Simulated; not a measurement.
# Debugging a many-body input for BiOBr (P4/nmm)

What is wrong with this input for BiOBr (P4/nmm)?

Calculated with an electronic-structure code; G0W0 on LDA, plane waves, PAW.

The database entry behind the starting cell differs from later determinations by our own check (0.1 to 0.3 % short, probably kX units), so it need not match the best structure at ambient conditions.

## (1) The starting structure

The structure is tetragonal, space group P4/nmm (No. 129). The conventional cell has a = 3.916 Å, b = 3.916 Å, c = 8.077 Å, α = 90.00°, β = 90.00°, γ = 90.00°. Nearest to Bi lie 4 O at 2.32 Å and 4 Br at 3.18 Å. Nearest to Br lie 4 Bi at 3.18 Å. Nearest to O lie 4 Bi at 2.32 Å. Farther neighbours and most contacts between anions are not listed.

The cell and positions come from the Crystallography Open Database and are kept as given unless a step says otherwise. Spin-orbit coupling is left out unless a step names it. The default PAW set here is soft_2. Its files were made with PBE.

## (2) First try

input.yaml

```yaml
crystal:
  lattice:
    - [3.916, 0.0, 0.0]
    - [0.0, 3.916, 0.0]
    - [0.0, 0.0, 8.077]
  atoms:
    - { symbol: Bi, position: [0.0, 0.5, 0.154] }
    - { symbol: Bi, position: [0.5, 0.0, 0.846] }
    - { symbol: Br, position: [0.0, 0.5, 0.653] }
    - { symbol: Br, position: [0.5, 0.0, 0.347] }
    - { symbol: O, position: [0.0, 0.0, 0.0] }
    - { symbol: O, position: [0.5, 0.5, 0.0] }
kpoints:
  mp_grid: { grid: [4, 4, 2] }
hamiltonian:
  xc: lda
scf:
  occupations: { method: fixed }
gw:
  n_empty_bands: 2
  ecut_chi: 80
  qp_bands: [v2, c2]
  qp_kpoints: band_edges
  screening: { model: contour_deformation }
```

On the command line:

```bash
$ dft run input.yaml --threads 3 --pin off --max-ram 64512MiB --backend cuda --events-out ev --progress --plain --runs-dir out --devices 1 --max-vram 24GiB  # rebuilt from the run's record
```

Numbers of over 12 decimals in the logs are rounded to 6 here.

Log:

```text
GPUs: using 1 of 1 available (devices: 1).
Engine: dft, x86_64-unknown-linux-gnu
Pseudopotentials: kind: paw
Pseudopotential: Bi, paw, valence charge 15, recommended cutoff 420 eV (normal), Bi.paw
Pseudopotential: Br, paw, valence charge 7, recommended cutoff 420 eV (normal), Br.paw
Pseudopotential: O, paw, valence charge 6, recommended cutoff 420 eV (normal), O.paw
Functional definition: SPW92
  exchange = slater_x
  correlation = pw_c
device memory: the entry about to start is reckoned to put 1.5 GiB on a device that reports 66.8 GiB free (of which the cap on the GPU budget leaves the run 24.0 GiB)
GPU FFT provider: cuFFT
GPU libraries: cuBLAS 13.8.2, cuFFT 12.4.0, cuSOLVER 12.3.4
Crystal: 6 atoms, lattice volume = 123.861 Å³
Basis set: ecut = 420 eV, 2419 PW (Γ)
Bands: 34, of which v1, the nominal top of the filled ones, is band 28 counted from 1 (27 counted from 0)
Symmetry: 16 space group operations
Space group: P4/nmm (ITA 129), of the structure as read, at distance tolerance 5.0e-5 Å
k-points: 12 of 32
Non-local potential: Bi, projectors of the file, l = 0: 2, l = 1: 2, l = 2: 2, l = 3: 2
Non-local potential: Br, projectors of the file, l = 0: 2, l = 1: 2, l = 2: 2
Non-local potential: O, projectors of the file, l = 0: 2, l = 1: 2, l = 2: 1
PAW form: soft (Blöchl's): semilocal exchange-correlation on the pseudo side does not see the compensation charge
PAW frozen core: Bi, regenerated for the run's functional, and the local potential with it (the file was generated under x = pbe(κ = 0.804, μ = 0.219515), c = pbe(β = 0.066725))
PAW frozen core: Br, regenerated for the run's functional, and the local potential with it (the file was generated under x = pbe(κ = 0.804, μ = 0.219515), c = pbe(β = 0.066725))
PAW frozen core: O, regenerated for the run's functional, and the local potential with it (the file was generated under x = pbe(κ = 0.804, μ = 0.219515), c = pbe(β = 0.066725))
PAW one-centre angular grid: Bi, 590 points (default); XC on 64 Gauss nodes
PAW one-centre angular grid: Br, 110 points (default); XC on 64 Gauss nodes
PAW one-centre angular grid: O, 110 points (default); XC on 64 Gauss nodes
Initial density: superposition of atomic densities (neutral atoms: chi_scale 0, normalization atom), corrected by the library's trained network
Initial wavefunctions: pseudopotential atomic-orbital guess
GPU buffer pool allocated for 39366 grid points (all kernels)
GPU transforms: local potential and band sums: pruned to the plane-wave sphere, on 27×27×54
Functional: x = slater, c = lda
SCF iter   1: F=—  HF=-30671.921999 eV  |F-HF|=—  |Δ(HF+E_count)|=         —  Δρ=1.12e-2  dr2=1.43e-1  ethr=1.77e-3  ⟨swp⟩=5.1  Hψ=1557  notcnv=0  defer=45
preconditioner: auto → Resta (q_TF=auto, 2.390 Å⁻¹)  ε∞=3.4  [insulator: Δε(μ)=2.061 eV  Ē_g=16.278 eV  n_scr=30 (ndim 8)  ℏωp=25.0 eV  f_vac=0.002  ε∞_Penn≈3.4]
SCF iter   2: F=—  HF=-30671.897497 eV  |F-HF|=—  |Δ(HF+E_count)|=   2.45e-2  Δρ=5.98e-3  dr2=5.05e-2  ethr=2.55e-4  ⟨swp⟩=2.0  Hψ=745  notcnv=0  defer=47
SCF iter   3: F=—  HF=-30671.889279 eV  |F-HF|=—  |Δ(HF+E_count)|=   8.22e-3  Δρ=2.06e-3  dr2=4.06e-3  ethr=9.01e-5  ⟨swp⟩=2.2  Hψ=557  notcnv=0  defer=48
SCF iter   4: F=—  HF=-30671.888269 eV  |F-HF|=—  |Δ(HF+E_count)|=   1.01e-3  Δρ=5.51e-4  dr2=2.81e-4  ethr=7.26e-6  ⟨swp⟩=2.4  Hψ=565  notcnv=0  defer=48
SCF iter   5: F=—  HF=-30671.888215 eV  |F-HF|=—  |Δ(HF+E_count)|=   5.41e-5  Δρ=1.02e-4  dr2=1.27e-5  ethr=5.02e-7  ⟨swp⟩=2.5  Hψ=546  notcnv=0  defer=34
SCF iter   6: F=—  HF=-30671.888215 eV  |F-HF|=—  |Δ(HF+E_count)|=   7.65e-8  Δρ=2.17e-5  dr2=5.89e-7  ethr=2.26e-8  ⟨swp⟩=2.1  Hψ=552  notcnv=0  defer=25
SCF iter   7: F=-30671.888215 eV  HF=-30671.888215 eV  |F-HF|=5.99e-9  |Δ(HF+E_count)|=   1.31e-7  Δρ=3.17e-6  dr2=1.53e-8  ethr=1.79e-10  ⟨swp⟩=10.0  Hψ=1749  notcnv=0
SCF 1 converged in 7 iterations: F = -30671.888215 eV  dr2 = 1.53e-8
[...]
gw.qp_kpoints: band_edges: 10 of 12 stored k-points solved, in 1 pass; an edge of the gap read off the rows below is read off those points alone
    valence top: of the k-points left out ik 8 came nearest to being solved in a further pass, in band 28 (counted from 1, as in the quasiparticle table): it holds the edge there only if its correction is more favourable than any solved in that band by at least 0.757 eV; those differ by 0.486 eV
    conduction bottom: of the k-points left out ik 8 came nearest to being solved in a further pass, in band 30 (counted from 1, as in the quasiparticle table): it holds the edge there only if its correction is more favourable than any solved in that band by at least 1.842 eV; those differ by 0.544 eV
  `?` marks the rows in doubt; gw_qp.tsv's column doubts and the gw_qp event give each row's grounds
    ik  band        ε_KS         Σx   Σc(E_QP)       V_xc       Z   E_QP_lin       E_QP  E_QP is
     0    27      6.5048   -19.6303     2.9377   -16.3601  0.7371     6.1680     6.1723  root
     0    28      6.5707   -18.6337     2.6057   -15.9482  0.7415     6.4906     6.4908  root
     0    29      9.5218   -10.5123    -1.8539   -14.8926  0.8257    12.2015    12.0483  root ?
     0    30     10.4335   -10.8693    -1.9701   -15.1485  0.8064    12.8903    12.7426  root ?
     1    27      6.8204   -19.9977     2.8900   -16.7301  0.7454     6.4376     6.4428  root
     1    28      7.1240   -19.7846     2.6454   -16.9514  0.7530     6.9351     6.9362  root
     1    29      9.3333    -9.7949    -1.7955   -13.9245  0.8258    11.8067    11.6674  root ?
     1    30      9.6153    -9.4705    -2.0103   -13.9999  0.8231    12.2854    12.1345  root ?
     2    27      6.9511   -20.8105     3.0863   -17.3696  0.7366     6.5919     6.5965  root
     2    28      7.1346   -20.5164     2.7384   -17.6481  0.7541     7.0041     7.0046  root
     2    29     11.0739   -11.4436    -1.6816   -16.0045  0.8287    14.1716    13.9532  root ?
     2    30     11.3341   -10.6789    -2.1322   -15.4648  0.8101    14.2128    13.9879  root ?
     3    27      6.8730   -19.9375     2.8762   -16.6756  0.7471     6.4818     6.4873  root
     3    28      7.0329   -21.0061     2.7655   -18.3283  0.7516     7.1204     7.1207  root
     3    29     10.8733   -11.4373    -1.7844   -15.8345  0.8175    13.6713    13.4860  root ?
     3    30     11.1217   -11.0268    -1.9530   -15.6490  0.8155    13.9956    13.7909  root ?
     4    27      7.1305   -21.1826     2.8276   -18.3950  0.7536     7.1704     7.1705  root
     4    28      7.1305   -21.1826     2.8276   -18.3950  0.7536     7.1704     7.1705  root
     4    29     11.5122   -11.3802    -1.7170   -15.9012  0.8305    14.5415    14.3162  root ?
     4    30     11.5122   -11.3802    -1.7170   -15.9012  0.8305    14.5415    14.3162  root ?
     5    27      7.1745   -21.0850     2.8422   -18.1972  0.7529     7.1288     7.1289  root
     5    28      7.1745   -21.0850     2.8422   -18.1972  0.7529     7.1288     7.1289  root
     5    29     11.3309   -10.9580    -1.6774   -15.4405  0.8354    14.3468    14.1360  root ?
     5    30     11.3309   -10.9580    -1.6774   -15.4405  0.8354    14.3468    14.1360  root ?
     6    27      6.9007   -20.0961     2.7619   -17.2600  0.7536     6.8264     6.8266  root
     6    28      6.9281   -20.0862     2.9409   -16.7718  0.7409     6.5495     6.5546  root
     6    29     10.6391   -11.1990    -1.8036   -15.6624  0.8301    13.4879    13.2989  root ?
     6    30     11.6603   -10.8068    -2.0655   -15.7192  0.8162    14.7612    14.5072  root ?
     7    27      6.9335   -20.2841     2.7974   -17.3537  0.7511     6.7999     6.8005  root
     7    28      7.0009   -20.6031     2.7977   -17.6476  0.7517     6.8422     6.8430  root
     7    29     10.2901   -10.6951    -1.7406   -14.9877  0.8318    13.0033    12.8421  root ?
     7    30     11.5123   -10.5431    -2.0429   -15.4395  0.8191    14.6145    14.3658  root ?
     9    27      6.7835   -20.0024     2.9305   -16.7713  0.7408     6.4795     6.4829  root
     9    28      6.7835   -20.0024     2.9305   -16.7713  0.7408     6.4795     6.4829  root
     9    29     10.8147   -11.5554    -1.6729   -15.8513  0.8275    13.6123    13.4378  root ?
     9    30     10.8147   -11.5554    -1.6729   -15.8513  0.8275    13.6123    13.4378  root ?
    10    27      6.4978   -19.8763     3.0645   -16.4133  0.7269     6.0926     6.0993  root
    10    28      6.4978   -19.8763     3.0645   -16.4133  0.7269     6.0926     6.0993  root
    10    29     10.5245   -10.4290    -1.7669   -14.7464  0.8351    13.2319    13.0750  root ?
    10    30     10.5245   -10.4290    -1.7669   -14.7464  0.8351    13.2319    13.0750  root ?
[key lines of the parts left out:]
SCF converged after 7 iterations
Free energy (F): -30671.888215 eV
Fermi energy:    7.174507 eV
```

It took 7.1 s on 1 × NVIDIA H100 80GB HBM3 (shared by 3 runs) with 3 threads of AMD EPYC 7R13 (Zen 3), shared host; peak memory 1.1 GiB.

**What went wrong?**

The run ended normally, though the input holds a fault or crude settings.

The fault: two empty bands. The screening and the self-energy are sums over empty states, and two bands hold almost none of them; where the cut also splits a degenerate level, the program refuses for that.

It printed a gap of 4.50 eV, which is an artefact of the settings.

## (3) A better input

G0W0 replaces the xc potential by the self-energy, built once from these orbitals. Only a window of levels is corrected, while the sums run over the empty bands that the input names.

Edit input.yaml of step 2 so:

```diff
@@ -19,4 +19,4 @@
 gw:
-  n_empty_bands: 2
-  ecut_chi: 80
+  n_empty_bands: 182
+  ecut_chi: 75
   qp_bands: [v2, c2]
```

Log:

```text
GPUs: using 1 of 1 available (devices: 1).
[...]
GPU FFT provider: cuFFT
GPU libraries: cuBLAS 13.8.2, cuFFT 12.4.0, cuSOLVER 12.3.4
Crystal: 6 atoms, lattice volume = 123.861 Å³
Basis set: ecut = 420 eV, 2419 PW (Γ)
Bands: 34, of which v1, the nominal top of the filled ones, is band 28 counted from 1 (27 counted from 0)
[... 1 set-up line as in the run before ...]
[...]
k-points: 12 of 32
[...]
GPU buffer pool allocated for 39366 grid points (all kernels)
[...]
SCF iter   1: F=—  HF=-30671.921999 eV  |F-HF|=—  |Δ(HF+E_count)|=         —  Δρ=1.12e-2  dr2=1.43e-1  ethr=1.77e-3  ⟨swp⟩=5.1  Hψ=1557  notcnv=0  defer=45
[...]
SCF iter   7: F=-30671.888215 eV  HF=-30671.888215 eV  |F-HF|=5.99e-9  |Δ(HF+E_count)|=   1.31e-7  Δρ=3.17e-6  dr2=1.53e-8  ethr=1.79e-10  ⟨swp⟩=10.0  Hψ=1749  notcnv=0
SCF 1 converged in 7 iterations: F = -30671.888215 eV  dr2 = 1.53e-8
[...]
0    27      6.5048   -19.6303     2.9038   -16.3601  0.7503     6.1358     6.1384  root
     0    28      6.5707   -18.6337     2.3665   -15.9482  0.7595     6.2498     6.2517  root
     0    29      9.5218   -10.5123    -3.5375   -14.8926  0.8062    10.3729    10.3646  root
     0    30     10.4335   -10.8693    -3.4040   -15.1485  0.7965    11.3188    11.3087  root
     1    27      6.8204   -19.9977     2.8831   -16.7301  0.7531     6.4332     6.4359  root
     1    28      7.1240   -19.7846     2.4967   -16.9514  0.7615     6.7856     6.7875  root
     1    29      9.3333    -9.7949    -3.3992   -13.9245  0.8078    10.0695    10.0637  root
     1    30      9.6153    -9.4705    -3.6169   -13.9999  0.8104    10.5374    10.5279  root
[...]
10    27      6.4978   -19.8763     3.0522   -16.4133  0.7471     6.0836     6.0870  root
    10    28      6.4978   -19.8763     3.0522   -16.4133  0.7471     6.0836     6.0870  root
    10    29     10.5245   -10.4290    -3.4930   -14.7464  0.8025    11.3567    11.3489  root
    10    30     10.5245   -10.4290    -3.4930   -14.7464  0.8025    11.3567    11.3489  root
[key lines of the parts left out:]
SCF converged after 7 iterations
Free energy (F): -30671.888215 eV
Fermi energy:    7.174507 eV
```

Wall time 7.2 s (1 × NVIDIA H100 80GB HBM3 (shared by 3 runs) with 3 threads); peak memory 1.2 GiB; 11 s of CPU time.

Numbers from this step:

- bands summed: 210
- RPA ε∞ on this mesh (eigenvalues): 5.611, 7.633, 7.633
- plane waves in the screening matrix: 175
- q-points in the mesh: 32
- G0W0 gap on the mesh: 3.028 eV
- k of the valence top: 0, -0.5, 0
- k of the conduction bottom: 0, 0, -0.5
- starting gap on the mesh: 2.159 eV
- Z at the valence top: 0.7596
- Z at the conduction bottom: 0.8078
- least direct G0W0 gap on the computed points: 3.276 eV

The gap on the mesh goes from 2.16 eV to 3.03 eV, a correction of +0.87 eV, though a band edge has moved to another state.

## (4) Results

```yaml
first_try: converged after 7.1 s
better_run: G0W0 gap on the mesh 3.03 eV (4×4×2 mesh, 182 empty bands, screening to 75 eV)
```

What this shows: The second run differs in: empty bands and screening cutoff (eV). Bands and cutoff are finite, so the gap is not at the basis limit. The miss can reach some tenths of an eV and take either sign; the mesh is an error of its own. The 4×4×2 mesh is coarse for this cell (its supercell is 16 Å along the shortest edge). The RPA ε∞ on it, from the LDA start, is 5.61 and 7.63; such meshes misread the long-range screening, most where the gap is narrow. Where an edge is built on 6p states of lead, bismuth or thallium, scalar-relativistic gaps usually stand too wide, by a few tenths to over one eV. The many-body steps are scalar-relativistic: spin-orbit coupling is not in them.

[Paths, hosts, dates, memory and timing lines, banners, echoed tables and standing remarks are left out of the program output.]

[Logs are printed without paths, hosts, clocks, repeated set-up lines and the standing remarks that a program may print on its own settings, such as how far it seeks lower states.]

[Runs of the session that timed out or met a known fault of the program may be left out.]

[Cells called generated may have been cut or substituted from an entry of the Crystallography Open Database or the Materials Project.]

[Hosts, paths, dates, database ids (printed as entryN), source tags and the programs' standing remarks are cut or masked in the printed files.]
